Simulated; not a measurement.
# Si3N4 (P6_3/m): V_Si, q = −3, part 2 of 2

How does the lattice of Si3N4 (P6_3/m) respond to V_Si at charge −3, and which states lie at the filling edge? The model is a cell of 126 host atoms with 1 Si taken out.

Plane-wave PAW DFT, PBEsol and r2SCAN; relaxation and single points of a defect supercell at fixed charge in a uniform background.

So far: The structure; Geometry, PBEsol.

### 3. Single point

Level of this step: plane-wave PAW DFT, PBEsol; single point of a charged defect supercell on the structure relaxed with PBEsol; PAW set soft_1.

Defect states can disperse in a cell of this size, so the energy is taken again at a 2×2×2 shifted mesh, on the relaxed structure. This run also reports how far each state near the gap is spread, and the spin density at the nuclei.

The sampling is now a 2×2×2 shifted mesh.

qm3_M1.point/input.yaml reads:

```yaml
crystal:
  checkpoint: "../qm3_M1.relax.run"
  host: checkpoint
total_charge: -3
basis:
  ecutwfc: 420
  xc_grid: 2
hamiltonian:
  xc: pbesol
  pseudopotentials: { kind: paw, paw: { folder: soft_1 }, xc_functional: pbe }
kpoints:
  mp_grid: { grid: [2, 2, 2], shift: [0.5, 0.5, 0.5] }
magnetization:
  spin_polarized: true
  initial_magnetization: 1
  spin_locking: { lock_magnetization: hard }
scf:
  occupations: { method: fermi_dirac, width: 0.01 }
  max_iter: 100
output:
  forces: true
  eigenvalues: true
  charged_corrections:
    epsilon: [4.29, 4.29, 4.37]
    static_epsilon: [8.29, 8.29, 8.25]
    defect_position: [0.352834, 0.473222, 0.583333]
  eigenstates: { localisation: true }
  populations: true
  efg: {}
checkpoint:
  read: "../qm3_M1.relax.run"
  write: "../qm3_M1.point.run"
  compress: false
  write_wavefunctions: false
  write_every: 100000
```

Run with:

```console
$ dft run input.yaml --threads 4 --pin off --max-ram 15073MiB --backend cpu --events-out ev --progress --plain --runs-dir out
```

Numbers of over 12 decimals in the logs are rounded to 6 here.

The program printed:

```text
[...]
crystal.checkpoint: the structure is that of <dir>, a `relax` run, at its step 8: its result, under pbesol at a charge of -3 e; 125 atoms read, 0 with a starting moment; crystal.structure_sha256 for this input is
[...]
Crystal: 125 atoms, lattice volume = 1318.628 Å³
Basis set: ecut = 420 eV, 25805 PW (Γ), exchange–correlation on 180×180×120 points (8 copies of the dense FFT grid, shifted against one another)
Bands: 413, of which v1, the nominal top of the filled ones, is band 288 counted from 1 (287 counted from 0)
Symmetry: 1 space group operations
[...]
k-points: 4 of 8 (time reversal used)
[...]
Stability of the state it starts from, as read at its close in the collinear treatment: not read negative (Ritz values of 1 − χ₀K, real part plus size of imaginary part, from 0.96 to 1.2, by its mixing steps under no symmetry); [...]
Starting moments: Σ|m| = 1 μB on 125 of 125 sites; this step starts from the density that it was given
[...]
iter 1 solved again at ethr=1.14e-7 eV; its pass at ethr=3.10e-3 eV (dr2=6.56e-4 eV) is discarded
[...]
SCF iter   9: F=-60306.022476 eV  HF=-60306.022476 eV  |F-HF|=2.47e-10  |Δ(HF+E_count)|=   3.29e-9  Δρ=1.44e-7 (↑1.01e-7 ↓1.44e-7)  dr2=7.35e-10  dr2_m=4.83e-11  M=1.000 μB ∫|m|=1.079 μB  ethr=1.57e-12  ⟨swp⟩=3.0  Hψ=5771  notcnv=0
SCF 1 converged in 9 iterations: F = -60306.022476 eV  dr2 = 7.35e-10
[...]
SCF converged after 9 iterations
[...]
Magnetization: 1.0000 μB (288.0000 up, 287.0000 down)
Absolute magnetization: 1.0804 μB (∫|ρ↑−ρ↓|, with the PAW one-centre terms)
[...]
Per-site moments (μB) at R_I (Å): [(6.683068102050497e-5, 0.712319), (0.000386487, 0.676815), (6.536403029882159e-5, 0.713242), [... 122 left out ...]
Free energy (F): -60306.022476 eV
[...]
Internal energy: -60306.022376 eV  (E = F + TS)
E sigma→0 (E₀):  -60306.022426 eV
Entropy (-TS):   -0.000100 eV (-0.001 meV/atom)
Fermi energy:    8.673446 (↑ 10.403949, ↓ 8.673446) eV
[...]
--- Forces (eV/Å), atoms counted from 1 ---
  atom   1  Si     0.00292763    -0.00189327    -0.00049371
  atom   2  Si    -0.00033104    -0.00714324    -0.00063753
  [... 45 atoms left out ...]
  atom  48  Si     0.00022996    -0.00432630    -0.00144908
  [... 2 atoms left out ...]
  atom  51  Si    -0.01107793    -0.01845973     0.00125505
  [... 3 atoms left out ...]
  atom  55  Si     0.01654085     0.01196674    -0.00093005
  [... 5 atoms left out ...]
  atom  61  N     -0.00839718     0.01347714    -0.00064982
  [... 4 atoms left out ...]
  atom  66  N      0.00681398     0.00216010    -0.00115876
  [... 3 atoms left out ...]
  atom  70  N     -0.00008532    -0.00117972     0.00394803
  [... 14 atoms left out ...]
  atom  85  Si    -0.00217453    -0.00445497     0.00185428
  [... 4 atoms left out ...]
  atom  90  Si    -0.00272297    -0.00288116     0.00103471
  [... 21 atoms left out ...]
  atom 112  N      0.00361587     0.00393733    -0.00036781
  [... 13 atoms left out ...]
  max |Σ_I F_I| component: 1.07e-5 eV/Å
--- PAW observables at the nuclei: V_zz in 10²¹ V/m², potentials from the cell's mean, atoms counted from 1 ---
  [... 2 lines on atoms farther from the defect left out ...]
  atom   2  Si V_zz =    -3.934096   η = 0.1537   by run symmetry: allowed
            electrostatic potential = -1360.592812 V   contact ρ = 12820.689002 e/Å³   contact ρ_s (e/Å³): all electrons -0.090206, valence -0.088162
  [... 90 lines on atoms farther from the defect left out ...]
  atom  48  Si V_zz =    -4.990324   η = 0.2479   by run symmetry: allowed
[...]
atom  51  Si V_zz =    -4.667981   η = 0.6956   by run symmetry: allowed
[...]
atom  55  Si V_zz =    -4.471507   η = 0.0420   by run symmetry: allowed
[...]
atom  61  N  V_zz =    -1.838228   η = 0.6286   by run symmetry: allowed
[...]
atom  66  N  V_zz =    +2.144408   η = 0.6667   by run symmetry: allowed
[...]
atom  70  N  V_zz =    -2.575270   η = 0.2816   by run symmetry: allowed
[...]
atom  85  Si V_zz =    -3.932389   η = 0.1539   by run symmetry: allowed
[...]
atom  90  Si V_zz =    -4.991761   η = 0.2488   by run symmetry: allowed
[...]
atom 112  N  V_zz =    -2.587046   η = 0.2761   by run symmetry: allowed
[...]
F Makov-Payne    = n/a  (the rows are of the electrons' constant alone; dft place-levels tells what screens the charge)
[...]
--- Band table (eV; the first three rows and the last of 8) ---
[...]
[... further k-points left out ...]
--- Löwdin populations: 125 sites ---
  site symbol       q [e]    m [muB]
     0     Si      2.6593     0.0001
     1     Si      2.6739    -0.0079
  [... 45 atoms left out ...]
    47     Si      2.6923    -0.0005
  [... 2 atoms left out ...]
    50     Si      2.6847    -0.0045
  [... 3 atoms left out ...]
    54     Si      2.6772    -0.0055
  [... 5 atoms left out ...]
    60      N      5.8055     0.3230
  [... 4 atoms left out ...]
    65      N      5.8770     0.0925
  [... 3 atoms left out ...]
    69      N      5.8587     0.2142
  [... 14 atoms left out ...]
    84     Si      2.6739    -0.0079
  [... 4 atoms left out ...]
    89     Si      2.6922    -0.0005
  [... 21 atoms left out ...]
   111      N      5.8584     0.2148
  [... 13 atoms left out ...]
  spilling = 0.014409 (of n_electrons = 575.000000)
```

Run time: 8.3 min. Hardware: 4 threads of Arm Neoverse V2, shared host; peak memory 9.8 GiB.

Under PBEsol at a 2×2×2 shifted mesh the largest force component on this structure is 0.02 eV/Å.

From eigenstates.tsv, first k-point; energies on the run's zero. The participation number counts the atoms that a state is spread over, of 125; bands count from 0.

```
spin  band  energy (eV)  occupation  participation  largest share on  share
down   281        7.960        1.00           10.3               N70   0.18
down   282        7.997        1.00            9.7               N66   0.25
down   283        8.159        1.00            7.2               N70   0.27
down   284        8.307        1.00            9.4               N61   0.20
down   285        8.555        1.00            6.9               N66   0.31
down   286        8.600        1.00            5.2               N61   0.41
down   287        8.751        0.00            7.2               N61   0.26
down   288       12.357        0.00           86.5               Si3   0.02
down   289       12.468        0.00           82.2              Si99   0.03
down   290       12.500        0.00          102.3              Si13   0.02
down   291       12.601        0.00           65.1              Si92   0.03
  up   282        7.883        1.00           15.4              N112   0.15
  up   283        8.023        1.00            6.7               N70   0.27
  up   284        8.090        1.00           11.1               N70   0.19
  up   285        8.265        1.00            5.3               N61   0.39
  up   286        8.346        1.00            6.8               N61   0.33
  up   287        8.446        1.00            6.8               N66   0.31
  up   288       12.355        0.00           86.6               Si3   0.02
  up   289       12.466        0.00           82.4              Si99   0.03
  up   290       12.497        0.00          102.8              Si13   0.02
  up   291       12.601        0.00           65.1              Si92   0.03
  up   292       12.676        0.00           74.8              Si86   0.03
```

Under PBEsol at the first k-point of a 2×2×2 shifted mesh, the highest filled state is spin down, spread over 5 of 125 atoms, and the lowest empty one, 0.15 eV above it, is spin down, spread over 7 of 125 atoms.

Löwdin populations of the atoms near the centre, and their excess over far atoms of the same element, which can also hold differences between inequivalent host sites (the log counts sites from 0):

```
atom  distance from the centre (Å)  electrons  excess
 N66                          1.82      5.877  -0.038
 N61                          1.83      5.806  -0.110
N112                          1.89      5.858  -0.057
 N70                          1.90      5.859  -0.057
Si85                          2.85      2.674   0.014
 Si2                          2.85      2.674   0.014
Si51                          2.94      2.685   0.024
Si55                          2.95      2.677   0.017
```

The largest moments in the atoms' spheres: N61 0.20, N112 0.13, N70 0.13, N66 0.05, N29 0.03, N75 0.02 μB.

Isotropic hyperfine couplings from the contact spin densities (Fermi contact term with core polarisation, no dipolar part), the largest:

```
atom  isotope  distance from the centre (Å)  contact spin density (e/Å³)  A (MHz)
 N61      14N                          1.83                        0.683     32.7
N112      14N                          1.89                        0.349     16.7
 N70      14N                          1.90                        0.346     16.6
Si85     29Si                          2.85                      -0.0904     11.9
 Si2     29Si                          2.85                      -0.0902     11.9
Si51     29Si                          2.94                      -0.0647      8.5
Si55     29Si                          2.95                      -0.0483      6.4
Si90     29Si                          3.01                      -0.0298      3.9
Si48     29Si                          3.01                      -0.0297      3.9
Si46     29Si                          3.02                      -0.0259      3.4
```

### 4. Single point on the relaxed structure, r2SCAN

r2SCAN on the same structure is run to see how far the result rests on the functional, though not on the errors that semilocal functionals share; the sampling changes too, to one point at (¼, ¼, ¼), so differences hold both changes.

The sampling is now one point at (¼, ¼, ¼).

qm3_M1.r2scan/input.yaml reads:

```yaml
crystal:
  checkpoint: "../qm3_M1.relax.run"
  host: checkpoint
total_charge: -3
basis:
  ecutwfc: 500
  xc_grid: 2
hamiltonian:
  xc: r2scan
  pseudopotentials: { kind: paw, paw: { folder: soft_1 } }
kpoints:
  mp_grid: { grid: [1, 1, 1], shift: [0.25, 0.25, 0.25] }
magnetization:
  spin_polarized: true
  initial_magnetization: 1
  spin_locking: { lock_magnetization: hard }
scf:
  occupations: { method: fermi_dirac, width: 0.01 }
  max_iter: 100
output:
  forces: true
  eigenvalues: true
  charged_corrections:
    epsilon: [4.29, 4.29, 4.37]
    static_epsilon: [8.29, 8.29, 8.25]
    defect_position: [0.352834, 0.473222, 0.583333]
checkpoint:
  write: "../qm3_M1.r2scan.run"
  compress: false
  write_wavefunctions: false
  write_every: 100000
```

The program printed:

```text
[...]
Warning: This run holds its total moment fixed (magnetization.spin_locking.lock_magnetization: hard) and mixes its density by anderson or broyden (scf.mixing.algorithm, typed or taken by auto). [...]
[...]
Crystal: 125 atoms, lattice volume = 1318.628 Å³
Basis set: ecut = 500 eV, 33415 PW (Γ), exchange–correlation on 200×200×128 points (8 copies of the dense FFT grid, shifted against one another)
Bands: 413, of which v1, the nominal top of the filled ones, is band 288 counted from 1 (287 counted from 0)
Symmetry: 1 space group operations
[...]
k-points: 1
[...]
Starting moments: Σ|m| = 1 μB on 1 of 125 sites
[...]
--- Forces (eV/Å), atoms counted from 1 ---
  atom   1  Si    -0.06000150    -0.03294889    -0.00976674
  atom   2  Si     0.00948241     0.09389775     0.09363418
  [... 45 atoms left out ...]
  atom  48  Si     0.05559493     0.08077451     0.07713233
  [... 2 atoms left out ...]
  atom  51  Si    -0.14051809    -0.04987052     0.00318606
  [... 3 atoms left out ...]
  atom  55  Si     0.03276085     0.19977778     0.00277690
  [... 5 atoms left out ...]
  atom  61  N      0.33376622    -0.31030217    -0.00249731
  [... 4 atoms left out ...]
  atom  66  N     -0.30548391    -0.16914653     0.00072763
  [... 3 atoms left out ...]
  atom  70  N     -0.12849517     0.09700574    -0.28379255
  [... 14 atoms left out ...]
  atom  85  Si     0.00380169     0.08700369    -0.08149574
  [... 4 atoms left out ...]
  atom  90  Si     0.05176567     0.08075659    -0.07854608
  [... 21 atoms left out ...]
  atom 112  N     -0.12094641     0.09309969     0.28747003
  [... 13 atoms left out ...]
  max |Σ_I F_I| component: 1.36e-2 eV/Å
[...]
--- Band table (eV) ---
[...]
[key lines of the parts left out:]
SCF converged after 22 iterations
Magnetization: 1.0000 μB (288.0000 up, 287.0000 down)
Free energy (F): -61701.104470 eV
Fermi energy:    8.741276 (↑ 10.664602, ↓ 8.741276) eV
```

The job ended after 4.1 min (4 threads; peak memory 6.7 GiB).

Under r2SCAN at one point at (¼, ¼, ¼) the largest force component on this structure is 0.33 eV/Å, so it isn't at rest in these settings. Filled and empty levels lie 0.21 eV apart, against 0.15 eV under PBEsol at the same k-points.

The largest moments in the atoms' spheres: N61 0.24, N112 0.13, N70 0.13, N66 0.06, N75 0.03, N29 0.02 μB.

From the caveats of place-levels on the PBEsol run of this state at a 2×2×2 shifted mesh, each cut to its opening words:

- charge −3 (1 μB): it parts from the run at its places by a charge that spreads by about 1.7 Å along one vector (1.5 Å or more is wide), by the spins about the atoms, where the [...]
- charge −3 (1 μB): the far atoms show a dipole or second moment of the defect's charge, for which the correction takes or leaves out 0.054 eV: further moments aren't read, and [...]

### 5. Summary of results

| Property | Result |
| --- | --- |
| charge | −3 |
| total moment | 1.00 μB, locked in the input |
| energy gained in the first finished relaxation of this state as set up | 6.65 eV, from the randomly displaced start |
| largest displacement from the ideal sites (PBEsol) | 0.22 Å |
| atoms nearest to the centre (PBEsol) | N 1.82, N 1.83, N 1.89, N 1.90, Si 2.85, Si 2.85 Å |
| correction by place-levels, image charge and alignment (PBEsol) | 2.30 eV |
| highest filled state at the first k-point | spin down, spread over 5 of 125 atoms |
| lowest empty state at the first k-point | 0.15 eV above it, spin down, spread over 7 of 125 atoms |
| largest moment in an atom's sphere | 0.20 μB on N61 |
| largest contact hyperfine coupling | 33 MHz (14N, N61) |
| largest moment in an atom's sphere | 0.24 μB on N61 |

What this shows: At charge −3 the cell relaxes by 6.65 eV from its start (a figure that depends in part on that start) in its first finished relaxation; after the last one (PBEsol) atoms stand up to 0.22 Å from the ideal sites; at the first k-point the highest filled state is spread over 5 of 125 atoms and the lowest empty one lies 0.15 eV above it. place-levels (PBEsol) holds charge −3 at 1 μB, and puts (−2/−3) at 1.55 eV and (−3/−4) at 2.33 eV above the valence top, with a gap of 4.19 eV. The energy fell by 6.646 eV from the randomly displaced start; against the sites as typed, N70 ends farthest off, by 0.22 Å, once the mean shift is taken out. Against a neutral run at the same places, place-levels reads the difference in charge as wide (1.71 Å where it is widest against the cell, wide from 1.51 Å); the carrier so read can be that of either run. What this leaves open: the images are only 8.7 Å apart; PBEsol makes the gap too small and tends to spread out bound carriers.

[Logs are printed without paths, hosts, clocks, repeated set-up lines and the standing remarks that a program may print on its own settings, such as how far it seeks lower states.]

[Hosts, paths, dates, database ids (printed as entryN), source tags and the programs' standing remarks are cut or masked in the printed files.]

[A defect's name tells the site on which it was built; relaxed atoms can leave that site.]

[For some hosts the program warned that the k-mesh of the response run may be too coarse for force constants and the static dielectric constant; such warnings are not shown here.]
